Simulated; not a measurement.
# Ga_N in GaN (P6_3mc), charge +2, part 2 of 2

Wanted: the geometry of Ga_N at charge +2 in GaN (P6_3mc), and the states that it brings. We take a cell of 72 host atoms with 1 N taken out and 1 Ga put in.

Plane-wave PAW DFT, r2SCAN and HSE06; relaxation and single points of a defect supercell at fixed charge in a uniform background.

So far. Step 3 (Single point): Under r2SCAN at the first k-point of a 2×2×2 shifted mesh, the highest filled state is spread over 8 of 72 atoms, and the lowest empty one, 0.76 eV above it, is spread over 8 of 72 atoms.

## Step 4: Geometry, HSE06

Level of this step: plane-wave PAW DFT, HSE06; relaxation of all atoms of a supercell at fixed charge in a uniform background.

A change of functional changes the forces, most of all where a carrier localises, so the structure is relaxed again under HSE06.

The sampling is now one point at (¼, ¼, ¼).

qp2.hrelax/input.yaml

```yaml
crystal:
  checkpoint: "../qp2.relax.run"
  host: checkpoint
total_charge: 2
basis:
  ecutwfc: 420
  xc_grid: 2
hamiltonian:
  xc: hse06
kpoints:
  mp_grid: { grid: [1, 1, 1], shift: [0.25, 0.25, 0.25] }
scf:
  occupations: { method: fixed }
  max_iter: 100
output:
  forces: true
  charged_corrections:
    epsilon: [5.84, 5.84, 6.02]
    static_epsilon: [10.1, 10.1, 11.18]
    defect_position: [0.555556, 0.444444, 0.437946]
relax:
  f_tol: 0.03
  max_steps: 40
  escape_saddle: false
checkpoint:
  write: "../qp2.hrelax.run"
  compress: false
  write_wavefunctions: true
  write_every: 100000
```

On the command line:

```sh
> dft run input.yaml --threads 32 --pin off --max-ram 84787MiB --backend cuda --events-out ev --progress --plain --runs-dir out --max-vram 78GiB
```

Numbers of over 12 decimals in the logs are rounded to 6 here.

Log:

```text
[...]
Warning: kpoints.mp_grid.shift: disabling space-group detection — at a shift other than 0 and half a step a hybrid functional's run that is held to the crystal's symmetry can end above its lowest state, and by default nothing tells of it, so the full k-mesh [...]
[...]
exact exchange: scf.exx.singularity resolves to wigner_seitz, which cuts the screened interaction at the faces of the exchange supercell's Wigner-Seitz cell, so that each pair interacts once, at the shortest of its separations (the periodic images that this [...]
[...]
davidson cushion auto → on  (no smearing: the cushion is to keep the highest requested band from converging to the state above it; pin scf.eigensolver.cushion to override)
[...]
Crystal: 72 atoms, lattice volume = 818.710 Å³
Basis set: ecut = 420 eV, 15995 PW (Γ), exchange–correlation on 128×128×144 points (8 copies of the dense FFT grid, shifted against one another)
[...]
Free energy (F): -153478.557085 eV
[...]
Internal energy: -153478.557085 eV  (E = F + TS)
E sigma→0 (E₀):  -153478.557085 eV
Fermi energy:    10.458476 eV
[...]
--- Forces (eV/Å), atoms counted from 1 ---
  atom   1  Ga     0.00599177     0.00410118    -0.01385137
  atom   2  Ga    -0.00226955     0.01264121    -0.01070261
  [... 4 atoms left out ...]
  [... 66 more lines of this table ...]
  max |Σ_I F_I| component: 3.06e-4 eV/Å
[...]
--- Band table (eV) ---
[...]
guard bands above this table: 37 of the run's 399 bands. The solve was not asked for them (output.publish_guard_bands: true or output.eigenvalues: true publishes all)
--- Relaxed structure (8 steps of the walk, 7 accepted, 0 SCFs on fresh bases) ---
  F+E_penalty+E_count = -153478.55708548 eV   max|allowed force component| = 2.579e-2 eV/Å
  atoms:
    - { symbol: Ga, position: [0.216340, 0.104970, 0.248588] }
    - { symbol: Ga, position: [0.109598, 0.221151, 0.500373] }
    [... 4 atoms left out ...]
  [... 66 more lines of this table ...]
```

Run time: 49 s. Hardware: 1 × NVIDIA GB200 with 32 threads of Arm Neoverse V2, shared host; peak memory 2.5 GiB; 3.2 min of CPU time.

Relaxation path:

| step | energy less that of the first step (eV) | largest force component (eV/Å) |
| --- | --- | --- |
| 1 | 0.0000 | 0.4121 |
| 2 | -0.0175 | 0.1690 |
| 3 | -0.0251 | 0.1053 |
| 4 | -0.0338 | 0.1487 |
| 5 | -0.0389 | 0.0947 |
| 6 | -0.0398 | 0.0821 |
| 7 | 0.0054 | 0.5527 |
| 8 | -0.0423 | 0.0258 |

Relaxation step 7 was tried and not accepted.

The atoms that moved most (Å):

| atom | dx | dy | dz | length |
| --- | --- | --- | --- | --- |
| Ga33 | -0.017 | 0.006 | -0.185 | 0.186 |
| Ga35 | 0.078 | 0.026 | -0.144 | 0.166 |
| Ga26 | -0.001 | 0.060 | -0.010 | 0.061 |
| N39 | -0.006 | -0.004 | 0.059 | 0.060 |
| Ga30 | -0.001 | -0.043 | -0.008 | 0.044 |
| N60 | -0.019 | -0.011 | 0.036 | 0.042 |
| Ga38 | -0.034 | 0.018 | -0.007 | 0.040 |
| Ga34 | 0.018 | -0.025 | -0.004 | 0.031 |

The largest force component ends at 0.0258 eV/Å, within the tolerance of 0.03 eV/Å. The energy fell by 0.04 eV.

Neighbours of Ga35 at the end:

| atom | distance (Å) |
| --- | --- |
| Ga58 | 2.279 |
| Ga26 | 2.356 |
| Ga33 | 2.432 |
| Ga34 | 2.537 |
| N60 | 2.687 |
| N59 | 3.001 |
| N36 | 3.003 |
| N28 | 3.181 |
| N67 | 3.201 |
| N27 | 3.225 |

## Step 5: Levels and charges at this geometry

This run also reports how far each state near the gap is spread.

qp2.hyb/input.yaml

```yaml
crystal:
  checkpoint: "../qp2.hrelax.run"
  host: checkpoint
total_charge: 2
basis:
  ecutwfc: 420
  xc_grid: 2
hamiltonian:
  xc: hse06
kpoints:
  mp_grid: { grid: [1, 1, 1], shift: [0.25, 0.25, 0.25] }
scf:
  occupations: { method: fixed }
  max_iter: 100
output:
  forces: true
  charged_corrections:
    epsilon: [5.84, 5.84, 6.02]
    static_epsilon: [10.1, 10.1, 11.18]
    defect_position: [0.555556, 0.444444, 0.437946]
  eigenvalues: true
  eigenstates: { localisation: true }
checkpoint:
  read: "../qp2.hrelax.run"
  write: "../qp2.hyb.run"
  compress: false
  write_wavefunctions: false
  write_every: 100000
```

Log:

```text
[...]
GPU FFT provider: cuFFT
GPU libraries: cuBLAS 13.8.1, cuFFT 12.4.0, cuSOLVER 12.3.2
[...]
Crystal: 72 atoms, lattice volume = 818.710 Å³
Basis set: ecut = 420 eV, 15995 PW (Γ), exchange–correlation on 128×128×144 points (8 copies of the dense FFT grid, shifted against one another)
Bands: 399, of which v1, the nominal top of the filled ones, is band 327 counted from 1 (326 counted from 0)
Symmetry: 1 space group operations
k-points: 1
[...]
GPU buffer pool allocated for 294912 grid points (all kernels)
GPU transforms: local potential and band sums: pruned to the plane-wave sphere, on 64×64×72
[...]
Exchange kernel: α = 0.2500, screened, ω = 0.2079 Å⁻¹, Wigner–Seitz truncation, v(0) = 874.3708 eV·Å³, q-mesh 1×1×1, nearest image of the exchange supercell L = 9.55 Å, pair-density grid 45×45×50, without the augmentation charges, whose exchange is taken in [...]
Frozen-core exchange: fock
[...]
SCF iter   2: F=-153478.557085 eV  HF=-153478.557086 eV  |Δ(HF+E_count)|=   4.83e-9  Δρ=1.31e-6  dr2=2.87e-8  Hψ=1076
SCF 1 converged in 2 iterations: F = -153478.557085 eV  dr2 = 2.87e-8
  Residual-converged pass: ⟨swp⟩=2.0  Hψ=805  notcnv=0  max |occ|·‖R‖ = 3.4e-6 eV (tolerance 6.7e-6 eV)  dr2=2.90e-8  dr2_onsite=6.51e-10  max |Δocc| = 0.0e0
[...]
hybrid outer 1: dexx = +3.430e-9 eV, tail = 6.08e-8 eV
[...]
SCF 2 converged in 5 iterations: F = -153478.557085 eV  dr2 = 2.13e-10
[...]
Free energy (F): -153478.557085 eV
[...]
Internal energy: -153478.557085 eV  (E = F + TS)
E sigma→0 (E₀):  -153478.557085 eV
Fermi energy:    10.458449 eV
[...]
--- Forces (eV/Å), atoms counted from 1 ---
  atom   1  Ga     0.00598401     0.00406760    -0.01388322
  atom   2  Ga    -0.00233415     0.01258967    -0.01072337
  [... 4 atoms left out ...]
  [... 66 more lines of this table ...]
  max |Σ_I F_I| component: 1.18e-5 eV/Å
[...]
--- Band table (eV) ---
[...]
```

It took 6.8 s on 1 × NVIDIA GB200 with 32 threads; peak memory 2.3 GiB; 38 s of CPU time.

Under HSE06 at one point at (¼, ¼, ¼), the highest filled state is spread over 8 of 72 atoms, and the lowest empty one, 1.34 eV above it, is spread over 7 of 72 atoms.

## Step 6: Outcome

- charge: +2
- total moment: none, the run has no spin polarisation
- energy gained in the first finished relaxation of this state as set up: 8.27 eV, from the randomly displaced start
- largest displacement from the ideal sites (HSE06): 0.84 Å, counted against the far atoms
- neighbours of Ga35 (HSE06): Ga 2.28, Ga 2.36, Ga 2.43, Ga 2.54, N 2.69, N 3.00, N 3.00 Å
- move of Ga35 off its site: 0.42 Å
- highest filled state at the first k-point (r2SCAN, 2×2×2 shifted mesh): spread over 8 of 72 atoms
- lowest empty state at the first k-point (r2SCAN, 2×2×2 shifted mesh): 0.76 eV above it, spread over 8 of 72 atoms
- highest filled state at the first k-point (HSE06, one point at (¼, ¼, ¼)): spread over 8 of 72 atoms
- lowest empty state at the first k-point (HSE06, one point at (¼, ¼, ¼)): 1.34 eV above it, spread over 7 of 72 atoms

What this shows: At charge +2 the cell relaxes by 8.27 eV from its start (a figure that depends in part on that start) in its first finished relaxation; after the last one (HSE06) atoms stand up to 0.84 Å from the ideal sites; at the first k-point (r2SCAN, 2×2×2 shifted mesh) the highest filled state is spread over 8 of 72 atoms and the lowest empty one lies 0.76 eV above it. The energy fell by 8.266 eV from the randomly displaced start; against the sites as typed, Ga33 ends farthest off, by 0.65 Å, once the mean shift is taken out. Under r2SCAN at a 2×2×2 shifted mesh the largest force component on this structure is 0.37 eV/Å, so it isn't at rest in these settings. Under HSE06, from the first step to the last the energy fell by 0.042 eV, and the largest move was 0.19 Å (Ga33). What this leaves open (HSE06 results): one k-point off the zone centre stands for the whole zone.

[Logs are printed without paths, hosts, clocks, repeated set-up lines and the standing remarks that a program may print on its own settings, such as how far it seeks lower states.]

[Hosts, paths, dates, database ids (printed as entryN), source tags and the programs' standing remarks are cut or masked in the printed files.]

[A defect's name tells the site on which it was built; relaxed atoms can leave that site.]

[For some hosts the program warned that the k-mesh of the response run may be too coarse for force constants and the static dielectric constant; such warnings are not shown here.]
